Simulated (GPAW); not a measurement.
An input for GPAW 26.7.0 (MgS (F-43m)):

```python
import json
import numpy as np
from gpaw.mpi import world
from gpaw.response.g0w0 import G0W0

gw = G0W0('full.gpw',
    filename='gw',
    kpts=[0],
    bands=(6, 10),
    ecut=150,
    nbands=189,
    integrate_gamma='WS',
    ppa=True)
gw.calculate()
res = {mode: {k: v for k, v in r.items() if k != 'sigma_eskwn'}
       for mode, r in gw.all_results.items()}

if world.rank == 0:
    with open('result.json', 'w') as f:
        json.dump(res, f, default=lambda x: x.tolist())
```

```sh
mpirun -n 4 gpaw python run.py
```

The stored states that it reads are on a 4×4×4 mesh. It takes space group F-43m (No. 216, cubic). The conventional cell has a = 5.666 Å, b = 5.666 Å, c = 5.666 Å, α = 90.00°, β = 90.00°, γ = 90.00°. Nearest to Mg lie 4 S at 2.45 Å. Nearest to S lie 4 Mg at 2.45 Å. Farther neighbours and most contacts between anions are not listed.

Q: How long will it take on 4 MPI ranks of Arm Neoverse V2, shared host, and how much memory?

It took 23 s; on shared hardware allow 11 s to 46 s. Peak host memory was 1.1 GiB.

The screening grows as filled bands × empty bands × pairs of k points, times the square of the screening basis for the matrix.

[Paths, hosts, dates, memory and timing lines, banners, echoed tables and standing remarks are left out of the program output.]

[Logs are printed without paths, hosts, clocks, repeated set-up lines and the standing remarks that a program may print on its own settings, such as how far it seeks lower states.]

[Runs of the session that timed out or met a known fault of the program may be left out.]

[Hosts, paths, dates, database ids (printed as entryN), source tags and the programs' standing remarks are cut or masked in the printed files.]
